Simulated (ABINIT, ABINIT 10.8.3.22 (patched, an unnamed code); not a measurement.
# BN (Qingsongite): G0W0 on several meshes in ABINIT

Aim: the GW shift of BN (Qingsongite) against the k mesh.

Method: LDA and many-body steps on it, plane waves, in ABINIT 10.8.3.22 (patched build).

### Step 1. Set-up

Symmetry: F-43m, No. 216, cubic system. Conventional cell: a = 3.615 Å, b = 3.615 Å, c = 3.615 Å, α = 90.00°, β = 90.00°, γ = 90.00°. Nearest to B lie 4 N at 1.57 Å. Nearest to N lie 4 B at 1.57 Å. Farther neighbours and most contacts between anions are not listed.

Structure file:

```cif
data_structure
_symmetry_space_group_name_H-M 'P 1'
_symmetry_Int_Tables_number 1
_cell_length_a 2.5562
_cell_length_b 2.5562
_cell_length_c 2.5562
_cell_angle_alpha 60.000
_cell_angle_beta 60.000
_cell_angle_gamma 60.000
_cell_volume 11.81
loop_
_atom_site_label
_atom_site_type_symbol
_atom_site_fract_x
_atom_site_fract_y
_atom_site_fract_z
_atom_site_occupancy
B1 B 0.00000 0.00000 0.00000 1
N2 N 0.25000 0.25000 0.25000 1
```

The cell and positions come from the Crystallography Open Database and are kept as given unless a step says otherwise.

### Step 2. Empty states on the mesh, 6×6×6 mesh, 85 bands

This step: ABINIT 10.8.3.22 (patched build); DFT, LDA, plane waves, norm-conserving pseudopotentials.

The sums over transitions need many empty states on a uniform mesh; this step solves for them.

Contents of run.abi:

```
acell 3*1.0 Angstrom
rprim 
  -0.000000000000 1.807500000000 1.807500000000
  1.807500000000 0.000000000000 1.807500000000
  1.807500000000 1.807500000000 -0.000000000000
ntypat 2
znucl 5 7
natom 2
typat 1 2
xred 
  0.000000000000 0.000000000000 0.000000000000
  0.250000000000 0.250000000000 0.250000000000
pp_dirpath "pseudos"
pseudos "B.upf, N.upf"
ecut 36
ngkpt 6 6 6
nshiftk 1
shiftk 0 0 0
kptopt 1
chksymbreak 0
iscf -2
irdden 1
istwfk *1
nband 85
nbdbuf 6
tolwfr 1e-09
nstep 60
prtvol 0
indata_prefix "in"
outdata_prefix "out"
tmpdata_prefix "tmp"
```

Command:

```
abinit run.abi > log
```

Numbers of over 12 decimals in the logs are rounded to 6 here.

The log of the run:

```text
.Version 10.8.3.22 of ABINIT. v10.8.2 released Aug 2026.

 Symmetries : space group F-4 3 m (#216); Bravais cF (face-center cubic)
[... echo of the input left out ...]
== DATASET  1 ==================================================================
-   mpi_nproc: 1, omp_nthreads: -1 (-1 if OMP is not activated)

--- !DatasetInfo
iteration_state: {dtset: 1, }
dimensions: {natom: 2, nkpt: 16, mband: 85, nsppol: 1, nspinor: 1, nspden: 1, mpw: 869, }
cutoff_energies: {ecut:  36.0, pawecutdg:  -1.0, }
[...]
6.42322    6.42322    6.42322    6.57062    6.90154    6.90154    6.90154    7.35821
   7.35821    7.39067    7.39067    7.39067    7.41187    7.41187    7.41187    7.50867
   7.50867    7.50867    7.61745    7.61761    7.62209
 prteigrs : prtvol=0 or 1, do not print more k-points.

== END DATASET(S) ==============================================================
================================================================================

 -outvars: echo values of variables after computation  --------
            nband          85
             nkpt          16
          spgroup         216
 [... the other variables as echoed above ...]

 Calculation completed.
```

Run time: 24 s. Hardware: 1 MPI rank of Arm Neoverse V1, shared host; peak memory 0.07 GiB.

Numbers from this step:

```yaml
gap: 4.420 eV
k_of_the_valence_top: 0, 0, 0
k_of_the_conduction_bottom: 0.5, 0.5, 0
least_direct_gap: 8.748 eV
k_points_computed: 16
lowest_point_of_the_top_converged_band_above_the_valence_top: 178.8490 eV
```

On this mesh the gap is 4.420 eV.

The density comes from a self-consistent run that is not shown.

### Step 3. Screening, 6×6×6 mesh, 34 bands, screening to 141.5 eV

The RPA dielectric matrix is built and inverted for each q.

This step: RPA screening on LDA, plane waves, norm-conserving pseudopotentials.

Changes to run.abi since step 2:

```diff
@@ -20,10 +20,11 @@
 chksymbreak 0
-iscf -2
-irdden 1
 istwfk *1
-nband 85
-nbdbuf 6
-tolwfr 1e-09
-nstep 60
-prtvol 0
+occopt 1
+irdwfk 1
+optdriver 3
+nband 34
+ecuteps 5.2
+inclvkb 2
+awtr 1
+symchi 1
 indata_prefix "in"
```

Command:

```
abinit run.abi > log
```

The log of the run:

```text
.Version 10.8.3.22 of ABINIT. v10.8.2 released Aug 2026.

 Symmetries : space group F-4 3 m (#216); Bravais cF (face-center cubic)
[... echo of the input left out ...]
== DATASET  1 ==================================================================
-   mpi_nproc: 1, omp_nthreads: -1 (-1 if OMP is not activated)

--- !DatasetInfo
iteration_state: {dtset: 1, }
dimensions: {natom: 2, nkpt: 16, mband: 34, nsppol: 1, nspinor: 1, nspden: 1, mpw: 869, }
cutoff_energies: {ecut:  36.0, pawecutdg:  -1.0, }
electrons: {nelect:   8.00000000E+00, charge:   0.00000000E+00, occopt:   1.00000000E+00, tsmear:   1.00000000E-02, }

 SCREENING: Calculation of the susceptibility and dielectric matrices

 Based on a program developped by R.W. Godby, V. Olevano, G. Onida, and L. Reining.
 Incorporated in ABINIT by V. Olevano, G.-M. Rignanese, and M. Torrent.
.Using double precision arithmetic ; gwpc =  8

[... cell and pseudopotentials left out ...]
--------------------------------------------------------------------------------

 ==== K-mesh for the wavefunctions ====
 Number of points in the irreducible wedge :    16
[... list of points left out ...]
 Together with 24 symmetry operations and time-reversal symmetry
 yields   216 points in the full Brillouin Zone.

 ==== Q-mesh for the screening function ====
 Number of points in the irreducible wedge :    16
[... list of points left out ...]
 Together with 24 symmetry operations and time-reversal symmetry
 yields   216 points in the full Brillouin Zone.

 setmesh: FFT mesh size selected  =    18x   18x   18
          total number of points  =         5832

 vcoul_init : cutoff-mode = AUXILIARY_FUNCTION
 q-points for optical limit:   1
     1)      0.000010    0.000020    0.000030

- screening: taking advantage of time-reversal symmetry
- Maximum band index for partially occupied states nbvw = 4
- Remaining bands to be divided among processors   nbcw = 30
- Number of bands treated by each node ~30

 Number of electrons calculated from density =    8.0000; Expected =    8.0000
 average of density, n =  0.100376
 r_s =    1.3348
 omega_plasma =   30.5612 [eV]

 calculating chi0 at frequencies [eV] :
  1    0.000000E+00    0.000000E+00
  2    0.000000E+00    3.056116E+01

--------------------------------------------------------------------------------
  q-point number  1        q = ( 0.000000, 0.000000, 0.000000) [r.l.u.]
--------------------------------------------------------------------------------
[... chi0 elements left out ...]
 For q-point:  0.000010 0.000020 0.000030
  dielectric constant =   4.4430
  dielectric constant without local fields =   4.7882

  Average fulfillment of the sum rule on Im[epsilon] for q-point    1 :     69.95  [%]
[... wings left out ...]
  q-point number  2        q = ( 0.166667, 0.000000, 0.000000) [r.l.u.]
--------------------------------------------------------------------------------
[... chi0 elements left out ...]
  Average fulfillment of the sum rule on Im[epsilon] for q-point    2 :     90.67  [%]

 [... 14 further q-points ...]
```

The job ended after 14 s (1 MPI rank; peak memory 0.11 GiB).

Numbers from this step:

```
ε∞ with local fields, on this mesh, along the program's q direction : 4.443
the same without local fields                                       : 4.788
plasma frequency                                                    : 30.56 eV
plane waves in the screening matrix                                 : 59
```

Local fields lower ε∞ by 7 %. On a Γ-centred mesh this coarse the value itself is usually too large, while a short band sum pulls it down.

### Step 4. 6×6×6

The self-energy is evaluated for the states that the input lists, and the levels follow from it, in one-shot runs by the linearised quasiparticle equation.

This step: G0W0 on LDA, plane waves, norm-conserving pseudopotentials.

Changes to run.abi since step 3:

```diff
@@ -23,8 +23,17 @@
 irdwfk 1
-optdriver 3
+optdriver 4
 nband 34
+gwcalctyp 0
+ecutsigx 36
+symsigma 1
+nkptgw 2
+kptgw 
+  0.0000000000 0.0000000000 0.0000000000
+  0.5000000000 0.5000000000 0.0000000000
+bdgw 
+  2 7
+  3 6
 ecuteps 5.2
-inclvkb 2
-awtr 1
-symchi 1
+irdscr 1
+ppmodel 1
 indata_prefix "in"
```

Command:

```
abinit run.abi > log
```

The log of the run:

```text
.Version 10.8.3.22 of ABINIT. v10.8.2 released Aug 2026.

 Symmetries : space group F-4 3 m (#216); Bravais cF (face-center cubic)
[... echo of the input left out ...]
== DATASET  1 ==================================================================
-   mpi_nproc: 1, omp_nthreads: -1 (-1 if OMP is not activated)

--- !DatasetInfo
iteration_state: {dtset: 1, }
dimensions: {natom: 2, nkpt: 16, mband: 34, nsppol: 1, nspinor: 1, nspden: 1, mpw: 869, }
cutoff_energies: {ecut:  36.0, pawecutdg:  -1.0, }
electrons: {nelect:   8.00000000E+00, charge:   0.00000000E+00, occopt:   1.00000000E+00, tsmear:   1.00000000E-02, }

 SIGMA: Calculation of the GW corrections

 Based on a program developped by R.W. Godby, V. Olevano, G. Onida, and L. Reining.
 Incorporated in ABINIT by V. Olevano, G.-M. Rignanese, and M. Torrent.
.Using double precision arithmetic ; gwpc =  8

[... cell and pseudopotentials left out ...]
--------------------------------------------------------------------------------

 ==== K-mesh for the wavefunctions ====
 Number of points in the irreducible wedge :    16
[... list of points left out ...]
 Together with 24 symmetry operations and time-reversal symmetry
 yields   216 points in the full Brillouin Zone.

 ==== Q-mesh for screening function ====
 Number of points in the irreducible wedge :    16
[... list of points left out ...]
 Together with 24 symmetry operations and time-reversal symmetry
 yields   216 points in the full Brillouin Zone.

 vcoul_init : cutoff-mode = AUXILIARY_FUNCTION
 q-points for optical limit:   1
     1)      0.000010    0.000020    0.000030
 setmesh: FFT mesh size selected  =    25x   25x   25
          total number of points  =        15625

 Number of electrons calculated from density =    8.0000; Expected =    8.0000
 average of density, n =  0.100376
 r_s =    1.3348
 omega_plasma =   30.5612 [eV]

 === KS Band Gaps ===
  >>>> For spin  1
   Minimum direct gap =   8.7475 [eV], located at k-point      :   0.0000  0.0000  0.0000
   Fundamental gap    =   4.4200 [eV], Top of valence bands at :   0.0000  0.0000  0.0000
                                       Bottom of conduction at :   0.5000  0.5000  0.0000
 SIGMA fundamental parameters:
 PLASMON POLE MODEL  1
 number of plane-waves for SigmaX                  869
 number of plane-waves for SigmaC and W             59
 number of plane-waves for wavefunctions           869
 number of bands                                    34
 number of independent spin polarizations            1
 number of spinorial components                      1
 number of k-points in IBZ                          16
 number of q-points in IBZ                          16
 number of symmetry operations                      24
 number of k-points in BZ                          216
 number of q-points in BZ                          216
 number of frequencies for dSigma/dE                 9
 frequency step for dSigma/dE [eV]                0.25
 number of omega for Sigma on real axis              0
 max omega for Sigma on real axis  [eV]           0.00
 zcut for avoiding poles [eV]                     0.10

 EPSILON^-1 parameters (SCR file):
 dimension of the eps^-1 matrix on file             59
 dimension of the eps^-1 matrix used                59
 number of plane-waves for wavefunctions           869
 number of bands                                    34
 number of q-points in IBZ                          16
 number of frequencies                               2
 number of real frequencies                          1
 number of imag frequencies                          1

 matrix elements of self-energy operator (all in [eV])

 Perturbative Calculation

--- !SelfEnergy_ee
iteration_state: {dtset: 1, }
kpoint     : [   0.000,    0.000,    0.000, ]
spin       : 1
KS_gap     :    8.748
QP_gap     :   10.879
Delta_QP_KS:    2.132
data: !SigmaeeData |
     Band     E0 <VxcDFT>   SigX SigC(E0)      Z dSigC/dE  Sig(E)    E-E0       E
        2   8.006 -18.334 -22.055   2.904   0.829  -0.207 -19.011  -0.677   7.329
        3   8.006 -18.334 -22.055   2.904   0.829  -0.207 -19.011  -0.677   7.329
        4   8.006 -18.334 -22.055   2.904   0.829  -0.207 -19.011  -0.677   7.329
        5  16.753 -13.840  -7.141  -4.973   0.843  -0.186 -12.385   1.455  18.209
        6  16.753 -13.840  -7.141  -4.973   0.843  -0.186 -12.385   1.455  18.209
        7  16.753 -13.840  -7.141  -4.973   0.843  -0.186 -12.385   1.455  18.209

--- !SelfEnergy_ee
iteration_state: {dtset: 1, }
kpoint     : [   0.500,    0.500,    0.000, ]
spin       : 1
KS_gap     :    9.351
QP_gap     :   11.476
Delta_QP_KS:    2.126
data: !SigmaeeData |
     Band     E0 <VxcDFT>   SigX SigC(E0)      Z dSigC/dE  Sig(E)    E-E0       E
        3   3.075 -16.416 -21.623   3.829   0.818  -0.222 -17.543  -1.127   1.948
        4   3.075 -16.416 -21.623   3.829   0.818  -0.222 -17.543  -1.127   1.948
        5  12.426 -12.866  -7.423  -4.274   0.854  -0.171 -11.867   0.999  13.425
        6  17.261 -12.887  -6.730  -4.842   0.851  -0.175 -11.768   1.119  18.379

== END DATASET(S) ==============================================================
================================================================================

 -outvars: echo values of variables after computation  --------
           etotal      0.0000000000E+00
            nband          34
             nkpt          16
          spgroup         216
 [... the other variables as echoed above ...]

 Calculation completed.
```

Run time: 3.3 s. Hardware: 1 MPI rank; peak memory 0.11 GiB.

Numbers from this step:

```
G0W0 gap on the points computed              : 6.096 eV
starting gap on the mesh                     : 4.420 eV
k of the valence top                         : 0, 0, 0
k of the conduction bottom                   : 0.5, 0.5, 0
Z at the valence top                         : 0.829
Z at the conduction bottom                   : 0.854
least direct G0W0 gap on the computed points : 10.88 eV
```

The gap on the mesh goes from 4.42 eV to 6.10 eV, a correction of +1.68 eV.

### Step 5. Empty states on the mesh, 4×4×4 mesh, 38 bands

This step: DFT, LDA, plane waves, norm-conserving pseudopotentials.

Changes to run.abi since step 4:

```diff
@@ -15,3 +15,3 @@
 ecut 36
-ngkpt 6 6 6
+ngkpt 4 4 4
 nshiftk 1
@@ -20,20 +20,10 @@
 chksymbreak 0
+iscf -2
+irdden 1
 istwfk *1
-occopt 1
-irdwfk 1
-optdriver 4
-nband 34
-gwcalctyp 0
-ecutsigx 36
-symsigma 1
-nkptgw 2
-kptgw 
-  0.0000000000 0.0000000000 0.0000000000
-  0.5000000000 0.5000000000 0.0000000000
-bdgw 
-  2 7
-  3 6
-ecuteps 5.2
-irdscr 1
-ppmodel 1
+nband 38
+nbdbuf 4
+tolwfr 1e-09
+nstep 60
+prtvol 0
 indata_prefix "in"
```

Command:

```
abinit run.abi > log
```

The log of the run:

```text
.Version 10.8.3.22 of ABINIT. v10.8.2 released Aug 2026.

 Symmetries : space group F-4 3 m (#216); Bravais cF (face-center cubic)
[... echo of the input left out ...]
== DATASET  1 ==================================================================
-   mpi_nproc: 1, omp_nthreads: -1 (-1 if OMP is not activated)

--- !DatasetInfo
iteration_state: {dtset: 1, }
dimensions: {natom: 2, nkpt: 8, mband: 38, nsppol: 1, nspinor: 1, nspden: 1, mpw: 869, }
cutoff_energies: {ecut:  36.0, pawecutdg:  -1.0, }
[...]
2.00937    2.00937    2.81768    2.81768    2.81768    2.96406    2.96406    3.03607
   3.03607    3.03607    3.18396    3.18396    3.18396    3.43385    3.92711    3.92711
   3.92711    4.12338    4.12338    4.14477    4.14477    4.14477
 prteigrs : prtvol=0 or 1, do not print more k-points.

== END DATASET(S) ==============================================================
================================================================================

 -outvars: echo values of variables after computation  --------
            nband          38
             nkpt           8
          spgroup         216
 [... the other variables as echoed above ...]

 Calculation completed.
```

Wall time 5.8 s (1 MPI rank); peak memory 0.06 GiB.

This step gave:

* gap: 4.420 eV
* k of the valence top: 0, 0, 0
* k of the conduction bottom: 0.5, 0.5, 0
* least direct gap: 8.748 eV
* k points computed: 8
* lowest point of the top converged band, above the valence top: 88.6161 eV

On this mesh the gap is 4.420 eV.

### Step 6. Screening, 4×4×4 mesh, 34 bands, screening to 141.5 eV

This step: RPA screening on LDA, plane waves, norm-conserving pseudopotentials.

Changes to run.abi since step 5:

```diff
@@ -20,10 +20,11 @@
 chksymbreak 0
-iscf -2
-irdden 1
 istwfk *1
-nband 38
-nbdbuf 4
-tolwfr 1e-09
-nstep 60
-prtvol 0
+occopt 1
+irdwfk 1
+optdriver 3
+nband 34
+ecuteps 5.2
+inclvkb 2
+awtr 1
+symchi 1
 indata_prefix "in"
```

Command:

```
abinit run.abi > log
```

The log of the run:

```text
.Version 10.8.3.22 of ABINIT. v10.8.2 released Aug 2026.

 Symmetries : space group F-4 3 m (#216); Bravais cF (face-center cubic)
[... echo of the input left out ...]
== DATASET  1 ==================================================================
-   mpi_nproc: 1, omp_nthreads: -1 (-1 if OMP is not activated)

--- !DatasetInfo
iteration_state: {dtset: 1, }
dimensions: {natom: 2, nkpt: 8, mband: 34, nsppol: 1, nspinor: 1, nspden: 1, mpw: 869, }
cutoff_energies: {ecut:  36.0, pawecutdg:  -1.0, }
electrons: {nelect:   8.00000000E+00, charge:   0.00000000E+00, occopt:   1.00000000E+00, tsmear:   1.00000000E-02, }

 SCREENING: Calculation of the susceptibility and dielectric matrices

 Based on a program developped by R.W. Godby, V. Olevano, G. Onida, and L. Reining.
 Incorporated in ABINIT by V. Olevano, G.-M. Rignanese, and M. Torrent.
.Using double precision arithmetic ; gwpc =  8

[... cell and pseudopotentials left out ...]
--------------------------------------------------------------------------------

 ==== K-mesh for the wavefunctions ====
 Number of points in the irreducible wedge :     8
[... list of points left out ...]
 Together with 24 symmetry operations and time-reversal symmetry
 yields    64 points in the full Brillouin Zone.

 ==== Q-mesh for the screening function ====
 Number of points in the irreducible wedge :     8
[... list of points left out ...]
 Together with 24 symmetry operations and time-reversal symmetry
 yields    64 points in the full Brillouin Zone.

 setmesh: FFT mesh size selected  =    18x   18x   18
          total number of points  =         5832

 vcoul_init : cutoff-mode = AUXILIARY_FUNCTION
 q-points for optical limit:   1
     1)      0.000010    0.000020    0.000030

- screening: taking advantage of time-reversal symmetry
- Maximum band index for partially occupied states nbvw = 4
- Remaining bands to be divided among processors   nbcw = 30
- Number of bands treated by each node ~30

 Number of electrons calculated from density =    8.0000; Expected =    8.0000
 average of density, n =  0.100376
 r_s =    1.3348
 omega_plasma =   30.5612 [eV]

 calculating chi0 at frequencies [eV] :
  1    0.000000E+00    0.000000E+00
  2    0.000000E+00    3.056116E+01

--------------------------------------------------------------------------------
  q-point number  1        q = ( 0.000000, 0.000000, 0.000000) [r.l.u.]
--------------------------------------------------------------------------------
[... chi0 elements left out ...]
 For q-point:  0.000010 0.000020 0.000030
  dielectric constant =   4.9353
  dielectric constant without local fields =   5.3118

  Average fulfillment of the sum rule on Im[epsilon] for q-point    1 :     70.03  [%]
[... wings left out ...]
  q-point number  2        q = ( 0.250000, 0.000000, 0.000000) [r.l.u.]
--------------------------------------------------------------------------------
[... chi0 elements left out ...]
  Average fulfillment of the sum rule on Im[epsilon] for q-point    2 :     87.38  [%]

 [... 6 further q-points ...]
```

Run time: 3.2 s. Hardware: 1 MPI rank; peak memory 0.08 GiB.

Numbers from this step:

| Property | Result |
| --- | --- |
| ε∞ with local fields, on this mesh, along the program's q direction | 4.935 |
| the same without local fields | 5.312 |
| plasma frequency | 30.56 eV |
| plane waves in the screening matrix | 59 |

[end of part 1 of 2]

[Paths, hosts, dates, memory and timing lines, banners, echoed tables and standing remarks are left out of the program output.]

[Logs are printed without paths, hosts, clocks, repeated set-up lines and the standing remarks that a program may print on its own settings, such as how far it seeks lower states.]

[Runs of the session that timed out or met a known fault of the program may be left out.]

[Hosts, paths, dates, database ids (printed as entryN), source tags and the programs' standing remarks are cut or masked in the printed files.]

[G0W0 gaps are taken among the corrected bands and points alone; a level outside them can change the order at an edge.]

[Where the unnamed code stands beside ABINIT at settings called matched, ABINIT's density can come from a denser mesh and the files from another edition; pairs whose starting gaps differed by over 0.03 eV were left out, so agreement reads better than it is.]
